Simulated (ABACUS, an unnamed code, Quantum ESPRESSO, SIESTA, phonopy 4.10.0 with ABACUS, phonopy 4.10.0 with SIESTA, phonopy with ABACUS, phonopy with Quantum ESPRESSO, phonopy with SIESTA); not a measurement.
# InP (F-43m): frozen phonons in the unit cell, part 2 of 2

Wanted: relaxed cell and Γ modes of InP (F-43m), from more than one program.

Quantum ESPRESSO 7.5; DFT PBE, scalar-relativistic, plane waves, PseudoDojo norm-conserving pseudopotentials (first level; the others are named where they enter).

So far, highest optical zone-centre mode (no LO-TO term) (cm⁻¹): step 5 (force constants by phonopy, Quantum ESPRESSO PBE (own cell)) 285; step 7 (phonopy 4.10.0 with ABACUS) 285.

The database entry behind the starting cell differs from later determinations by our own check (0.1 to 0.3 % short, probably kX units), so it need not match the best structure at ambient conditions.

**8. The two compared: Quantum ESPRESSO PBE PseudoDojo 62 (own cell) and ABACUS PBE PseudoDojo 62**

Modes are matched by rank at each shared wavevector, so modes of unlike symmetry can be paired where their order differs.

Numbers from this step:

```yaml
root_mean_square_difference: 0.18 cm⁻¹
largest_difference: 0.18 cm⁻¹
```

Mode numbers are those of the first run; the acoustic modes at Γ are left out. Frequencies side by side, by row:

```csv
q (reciprocal lattice),mode,Quantum ESPRESSO PBE PseudoDojo 62 (own cell) (cm⁻¹),ABACUS PBE PseudoDojo 62 (cm⁻¹)
0 0 0,4,284.9,284.7
0 0 0,5,284.9,284.7
0 0 0,6,284.9,284.7
```

The largest difference on the solved modes is 0.18 cm⁻¹, 0.063 % of the first level's highest frequency.

**9. Forces on displaced atoms, SIESTA PBE SZP**

Strictly confined atomic orbitals (SZP) keep the basis small; forces then carry an error of the basis and a ripple from the real-space grid.

This step: DFT PBE, numerical atomic orbitals (SZP), PseudoDojo norm-conserving pseudopotentials converted to PSML (SIESTA 5.4.2).

forces.py

```python
import os
import numpy as np
from ase.io import read, write
from ase.units import Rydberg
from ase.calculators.siesta import Siesta
from ase.calculators.siesta.parameters import Species
from glob import glob

def calculator(label):
    return Siesta(label='siesta', directory=label, command='mpirun -n 2 siesta < PREFIX.fdf > PREFIX.out', xc='PBE', basis_set='SZP',
                  energy_shift=0.002 * Rydberg, mesh_cutoff=800 * Rydberg, spin='non-polarized', pseudo_path=os.path.abspath('pseudo'), symlink_pseudos=True,
                  species=[Species(symbol=e, basis_set='SZP', pseudopotential=e + '.psml') for e in ['In', 'P']],
                  fdf_arguments={'kgrid.MonkhorstPack': ['8 0 0 0.0', '0 8 0 0.0', '0 0 8 0.0'], 'SCF.DM.Tolerance': 1e-6, 'MaxSCFIterations': 200, 'SCF.MustConverge': True,
                                 'ElectronicTemperature': '0.01 eV', 'SCF.Mixer.Weight': 0.2, 'SCF.Mixer.History': 8, 'Diag.ParallelOverK': True,
                                 'Grid.CellSampling': ['0.5 0.5 0.0', '0.5 0.0 0.5', '0.0 0.5 0.5']})

forces = []
for name in sorted(glob('POSCAR-*')):
    atoms = read(name, format='vasp')
    atoms.calc = calculator(name.replace('POSCAR', 'disp'))
    forces.append(atoms.get_forces())
    print(name, 'energy', round(atoms.get_potential_energy(), 6), 'eV  largest force', round(float(abs(forces[-1]).max()), 5), 'eV/A', flush=True)
np.save('forces.npy', np.array(forces))
```

POSCAR

```
In P 
 1.0000000000000000
     0.0000000000000000    2.9804019999999976    2.9804020000000033
     2.9804020000000002    0.0000000000000000    2.9804020000000016
     2.9804020000000002    2.9804019999999962    0.0000000000000000
 In  P  
   1   1
Direct
  0.0000000000000000  0.0000000000000000  0.0000000000000000
  0.2500000000000000  0.2500000000000000  0.2500000000000000
```

displace.py

```python
import phonopy
from phonopy.interface.calculator import read_crystal_structure, write_supercells_with_displacements

cell, info = read_crystal_structure('POSCAR', interface_mode='vasp')
ph = phonopy.Phonopy(cell, supercell_matrix=[1, 1, 1], primitive_matrix='P')
ph.generate_displacements(distance=0.02)
write_supercells_with_displacements('vasp', ph.supercell, ph.supercells_with_displacements)
ph.save('phonopy_disp.yaml')
print(len(ph.supercells_with_displacements), 'displaced supercells of', len(ph.supercell), 'atoms')
```

On the command line:

```sh
$ python displace.py
$ python forces.py
```

The log of the run:

```text
POSCAR-001 energy -1996.544689 eV  largest force 0.12009 eV/A
POSCAR-002 energy -1996.544693 eV  largest force 0.12002 eV/A
```

Hardware: 2 MPI ranks of AMD EPYC 7B13 (Zen 3), shared host.

Numbers from this step:

- net force left over, by displaced cell: 1.00e-4, 1.10e-4 eV/Å

The largest force component is 0.12 eV/Å.

**10. From forces to phonons, SIESTA PBE SZP**

phonons.py

```python
import numpy as np
import phonopy

ph = phonopy.load('phonopy_disp.yaml', produce_fc=False, is_nac=False)
f = np.load('forces.npy')
ph.forces = f - f.mean(axis=1, keepdims=True)
ph.produce_force_constants()
ph.symmetrize_force_constants()
ph.run_qpoints([[0, 0, 0]])
print('THz', np.round(ph.qpoints.frequencies[0], 3))
ph.set_irreps([0, 0, 0], degeneracy_tolerance=0.05)
ph.show_irreps()
```

On the command line:

```sh
$ python phonons.py
```

The log of the run:

```text
THz [-0.     0.     0.     9.221  9.221  9.221]

-------------------------------
  Irreducible representations
-------------------------------
q-point: [0. 0. 0.]
Point group: -43m
Point group at q-point: -43m

Original rotation matrices:

     1         2         3         4         5         6
 --------  --------  --------  --------  --------  --------
  1  0  0   0  1  0   0  0  1  -1 -1 -1  -1 -1 -1   1  0  0
  0  1  0   0  0  1  -1 -1 -1   1  0  0   0  0  1  -1 -1 -1
  0  0  1  -1 -1 -1   1  0  0   0  1  0   0  1  0   0  0  1

     7         8         9        10        11        12
 --------  --------  --------  --------  --------  --------
[...]
13        14        15        16        17        18
 --------  --------  --------  --------  --------  --------
[...]
19        20        21        22        23        24
[...]
Transformation matrix:

 0.000  0.500  0.500
-0.500 -0.500 -0.000
 0.500  0.000  0.500

Rotation matrices after transformation matrix:

     E        S4        C2        S4        C2        sgd
[...]
C2        sgd       C3        sgd       C3        S4
[...]
C3        sgd       C3        S4        C3        S4
 --------  --------  --------  --------  --------  --------
[...]
C3        sgd       C3        sgd       C3        S4
 --------  --------  --------  --------  --------  --------
[...]
0  0  1   0  0 -1   0  0 -1   0  0  1   0  0 -1   0  0  1
 -1  0  0   0 -1  0   1  0  0   0  1  0  -1  0  0   0 -1  0

Character table:

  1 (  -0.000): T2
    ( 3,   0.0) ( 1, 180.0) ( 1, 180.0) ( 1, 180.0) ( 1, 180.0) ( 1,   0.0)
    ( 1, 180.0) ( 1,   0.0) ( 0,   0.0) ( 1,   0.0) ( 0,   0.0) ( 1, 180.0)
    ( 0,   0.0) ( 1,   0.0) ( 0,   0.0) ( 1, 180.0) ( 0,   0.0) ( 1, 180.0)
[...]
4 (   9.221): T2
[...]
( 0,   0.0) ( 1,   0.0) ( 0,   0.0) ( 1, 180.0) ( 0,   0.0) ( 1, 180.0)
    ( 0,   0.0) ( 1,   0.0) ( 0,   0.0) ( 1,   0.0) ( 0,   0.0) ( 1, 180.0)
```

Worked out from the results:

| Item | Value |
| --- | --- |
| highest optical zone-centre mode (no LO-TO term) | 307.6 cm⁻¹ |
| lowest optical zone-centre mode | 307.6 cm⁻¹ |

No LO-TO term; unit eigenvectors of the mass-weighted matrix. The modes at Γ (shares of kinetic energy by element, %):

```csv
mode,frequency (cm⁻¹),symmetry,In %,P %
1,0.0,T2,79,21
2,0.0,T2,79,21
3,0.0,T2,79,21
4,307.6,T2,21,79
5,307.6,T2,21,79
6,307.6,T2,21,79
```

The highest optical mode goes from 285 cm⁻¹ in the first level to 308 cm⁻¹ in the same cell.

**11. The two compared: Quantum ESPRESSO PBE PseudoDojo 62 (own cell) and SIESTA PBE SZP**

Numbers from this step:

```
root-mean-square difference : 22.7 cm⁻¹
largest difference          : 22.7 cm⁻¹
```

Optical modes, paired by symmetry label. Frequencies side by side, by row:

```csv
q (reciprocal lattice),mode,Quantum ESPRESSO PBE PseudoDojo 62 (own cell) (cm⁻¹),SIESTA PBE SZP (cm⁻¹)
0 0 0,4,284.9,307.6
0 0 0,5,284.9,307.6
0 0 0,6,284.9,307.6
```

The largest difference on the solved modes is 22.7 cm⁻¹, 8.0 % of the first level's highest frequency, on a mode that goes from 285 to 308 cm⁻¹.

**12. All levels side by side**

Results are set side by side.

Optical modes at the zone centre, no LO-TO term. Levels:

```csv
level,volume (Å³/atom),highest (cm⁻¹),median (cm⁻¹),lowest optical (cm⁻¹),imaginary modes
Quantum ESPRESSO PBE PseudoDojo 62 (own cell),26.47,284.9,284.9,284.9,0
ABACUS PBE PseudoDojo 62,26.47,284.7,284.7,284.7,0
SIESTA PBE SZP,26.47,307.6,307.6,307.6,0
```

The highest mode spans 284.7 to 307.6 cm⁻¹ over the rows.

**13. What came out**

```
space group after relaxation                                                   : F-43m
highest and lowest optical mode, Quantum ESPRESSO PBE PseudoDojo 62 (own cell) : 285 and 285 cm⁻¹
highest and lowest optical mode, ABACUS PBE PseudoDojo 62                      : 285 and 285 cm⁻¹
highest and lowest optical mode, SIESTA PBE SZP                                : 308 and 308 cm⁻¹
highest optical zone-centre mode (no LO-TO term) (first level)                 : 284.9 cm⁻¹
```

**Reading.** With Quantum ESPRESSO PBE the optical modes of InP at the zone centre lie at 285 cm⁻¹, so it is stable at Γ. Without the LO-TO term the highest polar mode is the transverse one. In the first level's cell, ABACUS PBE PseudoDojo 62 misses Quantum ESPRESSO PBE PseudoDojo 62 by 0.063 %, and SIESTA PBE SZP, the farthest, misses it by 8.0 % of its highest frequency (root mean square). ABACUS PBE PseudoDojo 62 and SIESTA PBE SZP stand 8.0 % apart by the same measure. Where modes are paired by rank, a crossing of modes can hide larger changes than these shares show. No row of the table has an imaginary mode at the zone centre; other wavevectors were not solved. No LO-TO term was added to the displaced-cell results, so polar modes near Γ lack their splitting. These are harmonic frequencies at zero temperature: anharmonic shifts and linewidths and thermal expansion are left out.

[Host names and launcher messages were left out of these logs when they were recorded.]

[Logs are printed without paths, hosts, clocks, repeated set-up lines and the standing remarks that a program may print on its own settings, such as how far it seeks lower states.]

[Hosts, paths, dates, database ids (printed as entryN), source tags and the programs' standing remarks are cut or masked in the printed files.]
